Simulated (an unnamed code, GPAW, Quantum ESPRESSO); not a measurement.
# Bands by layer and vacuum level of the (001) face of ZrGeTe (12-atom slab), part 9 of 10

Aim: the bands that angle-resolved photoemission would see on the (001) face of ZrGeTe (12-atom slab), and the vacuum level.

From the literature, measured:
- Band energy, surface-state Dirac point at X-bar, binding energy below the Fermi level, approximate: 400 meV (ARPES; single crystal cleaved in situ, measured at 15-20 K; surface-state feature, needs a slab calculation; position relative to the Fermi level depends on sample doping). “Observation of Gapless Dirac Surface States in ZrGeTe”, 2017, arxiv:1711.08011.
- Spin–orbit splitting, Rashba momentum splitting of the floating surface state at X-bar along M-X-M: 0.015 A-1 (ARPES, second derivative of intensity; (001) surface of a vapor-transport-grown single crystal; 80 K; only a trace of splitting, seen in second-derivative ARPES intensity; compared in the paper with a calculated momentum offset of 0.0146 A-1). “Dirac Nodal Line and Rashba Splitting Surface States in Nonsymmorphic ZrGeTe”, 2019, arxiv:1912.07002.

unnamed code, Quantum ESPRESSO 7.5 and GPAW 26.7.0; DFT, LDA, plane-wave PAW, default files, scalar-relativistic (the session's first sound run).

So far, work function, upper face (eV): step 3 (relaxing the atoms, LDA) 4.96; step 4 (bands by layer, LDA) 4.84; step 5 (with spin–orbit coupling, LDA spin-orbit) 4.83; step 8 (Quantum ESPRESSO: planar potential) 4.85; step 11 (GPAW, plane waves, LDA, GPAW) 4.85.

**12. GPAW with atomic orbitals**

This step: DFT, LDA, PAW datasets of GPAW, numerical atomic orbitals (LCAO), scalar-relativistic (GPAW 26.7.0).

An atomic-orbital basis pays off in large cells; this run shows what it costs in accuracy.

Contents of run.py:

```python
import json
import numpy as np
from ase import Atoms
from ase.parallel import paropen
from gpaw import GPAW, PW, FermiDirac, Mixer, MixerDif, setup_paths

atoms = Atoms(['Te', 'Zr', 'Ge', 'Ge', 'Zr', 'Te', 'Te', 'Zr', 'Ge', 'Ge', 'Zr', 'Te'],
              cell=[[3.866, 0.0, 0.0], [0.0, 3.866, 0.0], [0.0, 0.0, 30.996656]],
              scaled_positions=[[0.5, 1.0, 0.743468], [1.0, 0.5, 0.704812], [0.5, 0.5, 0.637543], [1.0, 1.0, 0.637543], [0.5, 1.0, 0.569632], [1.0, 0.5, 0.535509], [0.5, 1.0, 0.464491], [1.0, 0.5, 0.430368], [0.5, 0.5, 0.362457], [1.0, 1.0, 0.362457], [0.5, 1.0, 0.295188], [1.0, 0.5, 0.256532]],
              pbc=(True, True, True))
params = dict(mode='lcao',
              xc='LDA',
              kpts={'size': (8, 8, 1), 'gamma': True},
              occupations=FermiDirac(0.02),
              nbands=-15,
              maxiter=200,
              txt='gs.txt',
              basis='dzp',
              h=0.2,
              mixer=Mixer(0.05, 8, 80))
atoms.calc = calc = GPAW(**params)
atoms.get_potential_energy()
ef = calc.get_fermi_level()
nk, ns = len(calc.get_ibz_k_points()), calc.get_number_of_spins()
out = dict(free=atoms.get_potential_energy(force_consistent=True), ef=ef, nel=calc.get_number_of_electrons(), cell=atoms.cell[:], frac=atoms.get_scaled_positions(wrap=False),
           eig=[[calc.get_eigenvalues(k, s) for k in range(nk)] for s in range(ns)], forces=atoms.get_forces(apply_constraint=False))
out['v'] = calc.get_electrostatic_potential().mean(axis=(0, 1))
out['site_potential'] = calc.get_atomic_electrostatic_potentials()
dos = calc.dos(shift_fermi_level=False)
e = ef + np.arange(-30, 12, 0.05)
out['e'], out['dos'] = e - ef, dos.raw_dos(e, width=0.12)
kpts = [[0.5, 0.5, 0.0], [0.464286, 0.464286, 0.0], [0.428571, 0.428571, 0.0], [0.392857, 0.392857, 0.0], ..., [0.5, 0.45, 0.0]]  # list cut here
bands = calc.fixed_density(kpts=kpts, symmetry='off', txt='bands.txt')
out['band_e'] = [[bands.get_eigenvalues(k, s) for k in range(len(kpts))] for s in range(ns)]
bands.write('bands.gpw', mode='all')
with paropen('out.json', 'w') as f:
    json.dump(out, f, default=lambda a: a.tolist())
```

Run with:

```
$ OMP_NUM_THREADS=1 mpirun -n 4 gpaw python run.py > run.log
```

The log of the run:

```text
__  _  _
 | _ |_)|_||  |
 |__||  | ||/\| - 26.7.0

units:  Angstrom and eV
cores:  4
OpenMP: True

Versions:

Paths:

Git-hashes:

OMP_NUM_THREADS: 1

Environment variables:
  GPAW_CPUPY:          False
  GPAW_DEBUG:          False
  GPAW_MPI_BACKEND:    cgpaw
  GPAW_MPI_OPTIONS:    None
  GPAW_NO_C_EXTENSION: False
  GPAW_NO_GPU_MPI:     False
  GPAW_TRACE:          False
  GPAW_USE_GPUS:       False

Input parameters:
  mode=LCAO(),
  basis={'default': 'dzp'},
  h=0.2,
  kpts=MonkhorstPack(size=(8, 8, 1), gamma=True),
  maxiter=200,
  mixer=Pulay(name='pulay', nmaxold=8, beta=0.05, weight=80, sigma=0.015, g_ss=None),
  nbands=-15,
  occupations=Occupations(name='fermi-dirac', width=0.02, fixmagmom=False),
  xc=XC(name='LDA')
   .--------.
  /|        |
 * |        |
 | |        |
 | |        |
 | |        |
 | |        |
 | |        |
 | |        |
 | |        |
 | |        |
 | |        |
 |Zr Te     |
 | |        |
 | |        |
 | |   Ge   |
 Ge|        |
 | |        |
 | | Zr     |
 |Te        |
 | |        |
 | |        |
 | | Te     |
 |Zr        |
 | |        |
 | |   Ge   |
 Ge|        |
 | |        |
[...]
|Te Zr     |
[...]
| .--------.
 |/        /
 *--------*

Atoms  # Å, Bohr magnetons
|    | symbol |        x |        y |         z |    initial magnetic moments |
|----|--------|----------|----------|-----------|-----------------------------|
|  0 |     Te | 1.933000 | 3.866000 | 23.045022 | ( 0.0000,  0.0000,  0.0000) |
|  1 |     Zr | 3.866000 | 1.933000 | 21.846815 | ( 0.0000,  0.0000,  0.0000) |
|  2 |     Ge | 1.933000 | 1.933000 | 19.761701 | ( 0.0000,  0.0000,  0.0000) |
|  3 |     Ge | 3.866000 | 3.866000 | 19.761701 | ( 0.0000,  0.0000,  0.0000) |
|  4 |     Zr | 1.933000 | 3.866000 | 17.656687 | ( 0.0000,  0.0000,  0.0000) |
|  5 |     Te | 3.866000 | 1.933000 | 16.598988 | ( 0.0000,  0.0000,  0.0000) |
|  6 |     Te | 1.933000 | 3.866000 | 14.397668 | ( 0.0000,  0.0000,  0.0000) |
|  7 |     Zr | 3.866000 | 1.933000 | 13.339969 | ( 0.0000,  0.0000,  0.0000) |
|  8 |     Ge | 1.933000 | 1.933000 | 11.234955 | ( 0.0000,  0.0000,  0.0000) |
|  9 |     Ge | 3.866000 | 3.866000 | 11.234955 | ( 0.0000,  0.0000,  0.0000) |
| 10 |     Zr | 1.933000 | 3.866000 |  9.149841 | ( 0.0000,  0.0000,  0.0000) |
| 11 |     Te | 3.866000 | 1.933000 |  7.951634 | ( 0.0000,  0.0000,  0.0000) |

Unit cell  # Å
| periodic |        x |        y |         z |   lengths |    angles |
|----------|----------|----------|-----------|-----------|-----------|
|      yes | 3.866000 | 0.000000 |  0.000000 |  3.866000 | 90.000000 |
|      yes | 0.000000 | 3.866000 |  0.000000 |  3.866000 | 90.000000 |
|      yes | 0.000000 | 0.000000 | 30.996656 | 30.996656 | 90.000000 |

Number of symmetries: 8
Symmetry operations  # r_c * U_cc + t_c -> r_c
|   | kind |            matrix            |
|---|------|------------------------------|
| 0 |  E   |  1, 0, 0,  0, 1, 0,  0, 0, 1 |
| 1 |  σ   |  1, 0, 0,  0,-1, 0,  0, 0, 1 |
| 2 |  C2  |  0, 1, 0,  1, 0, 0,  0, 0,-1 |
| 3 |  S4  |  0, 1, 0, -1, 0, 0,  0, 0,-1 |
| 4 |  S4  |  0,-1, 0,  1, 0, 0,  0, 0,-1 |
| 5 |  C2  |  0,-1, 0, -1, 0, 0,  0, 0,-1 |
| 6 |  σ   | -1, 0, 0,  0, 1, 0,  0, 0, 1 |
| 7 |  C2  | -1, 0, 0,  0,-1, 0,  0, 0, 1 |

BZ-sampling:
  Number of BZ points: 64
  Number of IBZ points: 15

  Monkhorst-Pack size: [8, 8, 1]
  Monkhorst-Pack shift: [0.0625, 0.0625, 0.0]

K-points  # in reciprocal-cell coordinates
|     |                                coordinates |     weight |
|-----|--------------------------------------------|------------|
|   0 | (  0.00000000,   0.00000000,   0.00000000) | 0.01562500 |
|   1 | (  0.12500000,   0.00000000,   0.00000000) | 0.06250000 |
|   2 | (  0.12500000,   0.12500000,   0.00000000) | 0.06250000 |
|   3 | (  0.25000000,   0.00000000,   0.00000000) | 0.06250000 |
|   4 | (  0.25000000,   0.12500000,   0.00000000) | 0.12500000 |
|   5 | (  0.25000000,   0.25000000,   0.00000000) | 0.06250000 |
|   6 | (  0.37500000,   0.00000000,   0.00000000) | 0.06250000 |
|   7 | (  0.37500000,   0.12500000,   0.00000000) | 0.12500000 |
|   8 | (  0.37500000,   0.25000000,   0.00000000) | 0.12500000 |
|   9 | (  0.37500000,   0.37500000,   0.00000000) | 0.06250000 |
| ... |                                            |            |
|  14 | (  0.50000000,   0.50000000,   0.00000000) | 0.01562500 |

basis functions: 220
Spin-components: 1 (collinear spins)
Bands:           59
Projectors:      64
Spin-degeneracy: 2
Datatype:        <class 'complex'>

  Storage: CPU
  Wave functions: 3_115_200 bytes (778_800 per core)

Parallelization:
  kpt:    4
  domain: 1
  band:   1

Density:
  Valence electrons: 88.0
  Components: 1
  Grid points: [ 20  20 156]
  Charge: 0.0  # |e|

Potential:
  Grid points: [ 20  20 156]

species:
  Te:
    name:    Tellurium
    Z:       52.0
    valence: 6
    core:    46
    charge:  0.0  # [|e|]
    file:    Te.LDA.gz
    compensation charges:
      type: gauss
      rc: 0.36  # [Å]
      lmax: 2
    cutoffs:
      filter: 2.09  # [Å]
      core: 3.17  # [Å]
    projectors
    | kind |    occ | energy [eV] | rcut [Å] |
    |------|--------|-------------|----------|
    |   5s |  2.000 |     -15.337 |    1.180 |
    |   5p |  4.000 |      -6.113 |    1.196 |
    |    s |        |      11.875 |    1.180 |
    |    p |        |      21.098 |    1.196 |
    |    d |        |       0.000 |    1.238 |

    LCAO basis set for Te:
      Name: dzp
      File: Te.dzp.basis.gz
      Number of radial functions: 5
      Number of spherical harmonics: 13
        l=0, rc=6.2500 Bohr: 5s-sz confined orbital
        l=1, rc=8.0156 Bohr: 5p-sz confined orbital
        l=0, rc=3.5469 Bohr: 5s-dz split-valence wave
        l=1, rc=4.6875 Bohr: 5p-dz split-valence wave
        l=2, rc=8.0156 Bohr: d-type Gaussian polarization
      Number of RI-basis functions 0

  Zr:
    name:    Zirconium
    Z:       40.0
    valence: 12
    core:    28
    charge:  0.0  # [|e|]
    file:    Zr.LDA.gz
    compensation charges:
      type: gauss
      rc: 0.40  # [Å]
      lmax: 2
    cutoffs:
      filter: 2.39  # [Å]
      core: 1.59  # [Å]
    projectors
    | kind |    occ | energy [eV] | rcut [Å] |
    |------|--------|-------------|----------|
    |   4s |  2.000 |     -54.491 |    1.323 |
    |   5s |  2.000 |      -4.587 |    1.323 |
    |   4p |  6.000 |     -32.510 |    1.334 |
    |   5p |  0.000 |      -1.548 |    1.334 |
    |   4d |  2.000 |      -3.736 |    1.244 |
    |    d |        |      23.475 |    1.244 |

    LCAO basis set for Zr:
      Name: dzp
[...]
basis functions: 220
Spin-components: 1 (collinear spins)
Bands:           59
Projectors:      64
Spin-degeneracy: 2
Datatype:        <class 'complex'>

  Storage: CPU
  Wave functions: 3_115_200 bytes (778_800 per core)

Parallelization:
  kpt:    4
  domain: 1
  band:   1

Density:
  Valence electrons: 88.0
  Components: 1
  Grid points: [ 20  20 156]
  Charge: 0.0  # |e|

Potential:
  Grid points: [ 20  20 156]

species:
  Te:
    name:    Tellurium
    Z:       52.0
    valence: 6
    core:    46
    charge:  0.0  # [|e|]
    file:    Te.LDA.gz
    compensation charges:
      type: gauss
      rc: 0.36  # [Å]
      lmax: 2
    cutoffs:
      filter: 2.09  # [Å]
      core: 3.17  # [Å]
    projectors
    | kind |    occ | energy [eV] | rcut [Å] |
    |------|--------|-------------|----------|
    |   5s |  2.000 |     -15.337 |    1.180 |
    |   5p |  4.000 |      -6.113 |    1.196 |
    |    s |        |      11.875 |    1.180 |
    |    p |        |      21.098 |    1.196 |
    |    d |        |       0.000 |    1.238 |

    LCAO basis set for Te:
      Name: dzp
      File: Te.dzp.basis.gz
      Number of radial functions: 5
      Number of spherical harmonics: 13
        l=0, rc=6.2500 Bohr: 5s-sz confined orbital
        l=1, rc=8.0156 Bohr: 5p-sz confined orbital
        l=0, rc=3.5469 Bohr: 5s-dz split-valence wave
        l=1, rc=4.6875 Bohr: 5p-dz split-valence wave
        l=2, rc=8.0156 Bohr: d-type Gaussian polarization
      Number of RI-basis functions 0

  Zr:
    name:    Zirconium
    Z:       40.0
    valence: 12
    core:    28
    charge:  0.0  # [|e|]
    file:    Zr.LDA.gz
    compensation charges:
      type: gauss
      rc: 0.40  # [Å]
      lmax: 2
    cutoffs:
      filter: 2.39  # [Å]
      core: 1.59  # [Å]
    projectors
    | kind |    occ | energy [eV] | rcut [Å] |
    |------|--------|-------------|----------|
    |   4s |  2.000 |     -54.491 |    1.323 |
    |   5s |  2.000 |      -4.587 |    1.323 |
    |   4p |  6.000 |     -32.510 |    1.334 |
    |   5p |  0.000 |      -1.548 |    1.334 |
    |   4d |  2.000 |      -3.736 |    1.244 |
    |    d |        |      23.475 |    1.244 |

    LCAO basis set for Zr:
      Name: dzp
      File: Zr.dzp.basis.gz
      Number of radial functions: 11
      Number of spherical harmonics: 29
        l=0, rc=3.8594 Bohr: 4s-sz confined orbital
        l=0, rc=10.2031 Bohr: 5s-sz confined orbital
        l=1, rc=4.4531 Bohr: 4p-sz confined orbital
        l=1, rc=13.3594 Bohr: 5p-sz confined orbital
        l=2, rc=7.9062 Bohr: 4d-sz confined orbital
        l=0, rc=2.2969 Bohr: 4s-dz split-valence wave
        l=0, rc=6.2344 Bohr: 5s-dz split-valence wave
        l=1, rc=2.7344 Bohr: 4p-dz split-valence wave
        l=1, rc=8.3594 Bohr: 5p-dz split-valence wave
        l=2, rc=4.6250 Bohr: 4d-dz split-valence wave
        l=1, rc=10.2031 Bohr: p-type Gaussian polarization
      Number of RI-basis functions 0

  Ge:
    name:    Germanium
    Z:       32.0
    valence: 4
    core:    28
    charge:  0.0  # [|e|]
    file:    Ge.LDA.gz
    compensation charges:
      type: gauss
      rc: 0.32  # [Å]
      lmax: 2
    cutoffs:
      filter: 1.77  # [Å]
      core: 3.42  # [Å]
    projectors
    | kind |    occ | energy [eV] | rcut [Å] |
    |------|--------|-------------|----------|
    |   4s |  2.000 |     -11.940 |    1.005 |
    |   4p |  2.000 |      -4.047 |    1.005 |
    |    s |        |      15.272 |    1.005 |
    |    p |        |      23.164 |    1.005 |
    |    d |        |       0.000 |    1.005 |

    LCAO basis set for Ge:
      Name: dzp
      File: Ge.dzp.basis.gz
      Number of radial functions: 5
      Number of spherical harmonics: 13
        l=0, rc=6.6406 Bohr: 4s-sz confined orbital
        l=1, rc=8.9688 Bohr: 4p-sz confined orbital
        l=0, rc=3.7500 Bohr: 4s-dz split-valence wave
        l=1, rc=5.3281 Bohr: 4p-dz split-valence wave
        l=2, rc=8.9688 Bohr: d-type Gaussian polarization
      Number of RI-basis functions 0

Reference energy: -1357767.506212  # eV

eigensolver:
  <gpaw.new.lcao.eigensolver.LCAOEigensolver object at 0x5be38d5bef90>
density mixing:
  Pulay-Mixer
  Linear mixing parameters: 0.05
  Old densities: 8
  Fourier metric: weight=80, sigma=0.015

occupation numbers:
  Fermi-Dirac:
    width: 0.0200  # eV

FastPoissonSolver using
    Stencil: 6*3+1=19 point O(h^6) finite-difference Laplacian
    FFT axes: [np.int64(0), np.int64(1), np.int64(2)]
    FST axes: []

xc functional:
  name: None
interpolation: tri-quintic # 5. degree polynomial

convergence criteria:
- Maximum [total energy] change in last 3 cyles: 0.0005 eV / valence electron
- Maximum integral of absolute [dens]ity change: 0.0001 electrons / valence electron
- Maximum integral of absolute [eigenst]ate change: 4e-08 eV^2 / valence electron
maximum number of iterations: 200

SCF iterations
|iter     |      energy | eigst |  dens |
|---------|-------------|-------|-------|
|iter:   1|  -77.398352 |      c|       |
|iter:   2|  -77.015853 |      c| -1.26 |
|iter:   3|  -76.608733 |      c| -1.31 |
|iter:   4|  -76.547367 |      c| -1.41 |
|iter:   5|  -76.375688 |      c| -1.46 |
|iter:   6|  -76.360334 |      c| -1.85 |
|iter:   7|  -76.353332c|      c| -2.04 |
|iter:   8|  -76.352954c|      c| -2.35 |
|iter:   9|  -76.352462c|      c| -2.71 |
|iter:  10|  -76.352108c|      c| -2.84 |
|iter:  11|  -76.352068c|      c| -3.25 |
|iter:  12|  -76.351922c|      c| -3.28 |
|iter:  13|  -76.351922c|      c| -3.90 |
|iter:  14|  -76.351920c|      c| -3.93 |
|iter:  15|  -76.351920c|      c| -4.49c|

Converged in 15 steps
Energy contributions relative to reference atoms: (reference = -1357767.506212)

Energy contributions:
  Kinetic:         127.021815
  Coulomb:        -118.196720
  Zero:              0.023063
  External:          0.000000
  Xc:              -85.197295
  Entropy:          -0.005567
  Spinorbit:         0.000000
  ----------------------------
  Free energy:     -76.354703
  Extrapolated:    -76.351920

dipole moment: (-86.673896, -86.673896, 0.000000)  # |e|*Ang

Fermi level: 2.998
Eigenvalues  # (at kpt = [0.000, 0.000, 0.000])
| band index |      eig [eV] | occ [0-2] |
|------------|---------------|-----------|
|          0 |       -46.296 |     2.000 |
|        ... |               |           |
|         36 |         1.355 |     2.000 |
|         37 |         1.569 |     2.000 |
|         38 |         1.569 |     2.000 |
|         39 |         1.599 |     2.000 |
|         40 |         1.599 |     2.000 |
|         41 |         1.938 |     2.000 |
|         42 |         1.938 |     2.000 |
|         43 |         2.524 |     2.000 |
|         44 |         3.137 |     0.002 |
|         45 |         3.229 |     0.000 |
|         46 |         3.289 |     0.000 |
|         47 |         4.015 |     0.000 |
|         48 |         4.067 |     0.000 |
|         49 |         4.313 |     0.000 |
|         50 |         4.314 |     0.000 |
|         51 |         4.590 |     0.000 |
|        ... |               |           |
|         58 |         6.732 |     0.000 |

No gap
No difference between direct/indirect transitions

Forces  # eV/Ang
|       x |       y |        z |
|---------|---------|----------|
| 0.00000 | 0.00000 |  0.11127 |  # Te   0
| 0.00000 | 0.00000 | -0.00296 |  # Zr   1
| 0.00000 | 0.00000 | -0.01505 |  # Ge   2
| 0.00000 | 0.00000 | -0.01505 |  # Ge   3
| 0.00000 | 0.00000 |  0.05354 |  # Zr   4
| 0.00000 | 0.00000 | -0.58418 |  # Te   5
| 0.00000 | 0.00000 |  0.58418 |  # Te   6
| 0.00000 | 0.00000 | -0.05354 |  # Zr   7
| 0.00000 | 0.00000 |  0.01505 |  # Ge   8
| 0.00000 | 0.00000 |  0.01505 |  # Ge   9
| 0.00000 | 0.00000 |  0.00296 |  # Zr  10
| 0.00000 | 0.00000 | -0.11127 |  # Te  11

```

Hardware: 4 MPI ranks of Arm Neoverse V1, shared host.

Numbers from this step:

* free energy: -76.3547 eV
* Fermi energy: 2.998 eV
* work function, upper face: 4.886 eV
* work function, lower face: 4.886 eV
* DOS at the Fermi level: 2.562 states/eV/cell

A(k,E), total over k along the path and E. Zero: Fermi level.

Ten even steps from '0' (0.0 eV⁻¹) to '9' (14.2 eV⁻¹), each cell a mean:
```
34312247421110001123446443333545543
68865444633221012332443899899865776
00123432365566663447445100221222100
22222342225334454341110000222123222
00000013312431114543311222002200000
00000000142123332112233000120000000
00000000222111111111223423000000000
00000002012200110111100596200000000
00001223322355653123347323533200000
33444352222344344675421111352334333
44321111002554333335434454245333444
00022332355235665621234212412321000
32224324432323221133211244334331223
22245542223321012221001100123535422
55453122221000100002210000000153445
00311322211113331100121000012224300
34221212111120002121112222100000253
32212110001311111201100122222322223
00010000022000000020011100000000000
00000000200000000002000000000000000
00000022000000000000000000000000000
00002200000000000000200000000000000
```
Columns: k along the path (Å⁻¹) from 0 to 2.77; rows upwards: E (eV) from -7.7 to 2.87.

Peaks of A(k,E) at the labelled points: for each region the eleven nearest the zero at most, each over 6 % of that point's highest, and the highest may be left out; weight and spread sum the levels within three half widths or 0.3 eV, so near peaks share levels. Peaks of the spectral function, the first 40 of 86 rows:

```csv
point,weight on,E (eV),A (1/eV),weight near the peak,rms spread of levels (eV)
M,total,-4.02,24.87,4,0
M,total,-3.46,13.21,2,0
M,total,-3.14,13.21,2,0
M,total,-1.94,30.33,6,0.03
M,total,1.4,12.88,2,0
M,total,2.22,16.13,6,0.084
M,total,2.3,17.9,6,0.084
M,total,2.4,16.02,6,0.084
M,total,2.84,14.64,4,0.069
M,top,-5.08,0.76,0.171,0.108
M,top,-4.02,12.29,1.994,0
M,top,-1.98,6.831,1.376,0.03
M,top,1.4,4.244,0.663,0
M,top,2.2,1.67,1.158,0.078
M,top,2.4,5.996,1.158,0.078
M,middle,-5.68,12.07,1.927,0
M,middle,-5.3,2.05,0.33,0.079
M,middle,-3.46,11.86,1.845,0
M,middle,-3.14,8.526,1.294,0
M,middle,-1.94,1.626,0.289,0.023
M,middle,1.4,1.765,0.269,0
M,middle,2.22,6.875,1.921,0.048
M,middle,2.3,8.029,1.921,0.048
M,middle,2.84,7.664,1.247,0.031
Γ,total,-1.64,7.927,5,0.093
Γ,total,-1.42,23.91,5,0.093
Γ,total,-1.06,13.45,2,0
Γ,total,-0.48,6.648,1,0
Γ,total,0.14,8.703,3,0.062
Γ,total,0.24,10.8,3,0.062
Γ,total,1.04,10.76,4,0.137
Γ,total,1.32,13.88,5,0.197
Γ,total,1.6,18.99,7,0.171
Γ,total,1.64,19.16,6,0.126
Γ,total,1.82,9.142,6,0.126
Γ,top,-2.56,1.256,0.51,0.056
Γ,top,-2.12,2.124,0.402,0.026
Γ,top,-1.64,1.796,1.992,0.069
Γ,top,-1.42,10.52,1.992,0.069
Γ,top,-1.06,0.656,0.062,0
```

The planar mean, electrostatic potential oscillates, so the rows of the table below give means over windows of 1 Å about each position, cut where the curve ends. Its maxima inside the range that stand out by 2 % of the span (Å: eV): 8.6: -11.3, 10.1: -0.988, 12.3: -0.951, 13.8: -14.0, 15.5: 0.0235, 17.2: -14.0, 18.7: -0.951, 20.9: -0.988, 22.4: -11.3. Its minima: 8.0: -15.9, 9.0: -13.6, 11.2: -21.3, 13.4: -14.8, 14.3: -17.1, 16.7: -17.1, 17.6: -14.8, 19.8: -21.3, 22.0: -13.6, 22.9: -15.9.

From the Fermi level. Table of planar mean, electrostatic potential by z; means over each step:

```csv
z (Å),"planar mean, electrostatic potential (eV)"
0,4.89
1,4.89
2,4.89
3,4.89
4,4.89
5,4.88
6,4.63
7,0.374
8,-13.2
9,-12.1
10,-3.11
11,-14.5
12,-5.16
13,-9.01
14,-15.3
15,-5.89
16,-5.95
17,-15.3
18,-8.97
19,-5.22
20,-14.5
21,-3.13
22,-12.1
23,-13.2
24,0.411
25,4.63
26,4.88
27,4.89
28,4.89
29,4.89
30,4.89
```

(Continued in part 10 of 10.)

[Logs are printed without paths, hosts, clocks, repeated set-up lines and the standing remarks that a program may print on its own settings, such as how far it seeks lower states.]

[Hosts, paths, dates, database ids (printed as entryN), source tags and the programs' standing remarks are cut or masked in the printed files.]

[Maps of the electrostatic potential energy from the unnamed code leave out the sawtooth potential of an applied field or a dipole correction, so their vacuum need not be flat; work functions include it.]
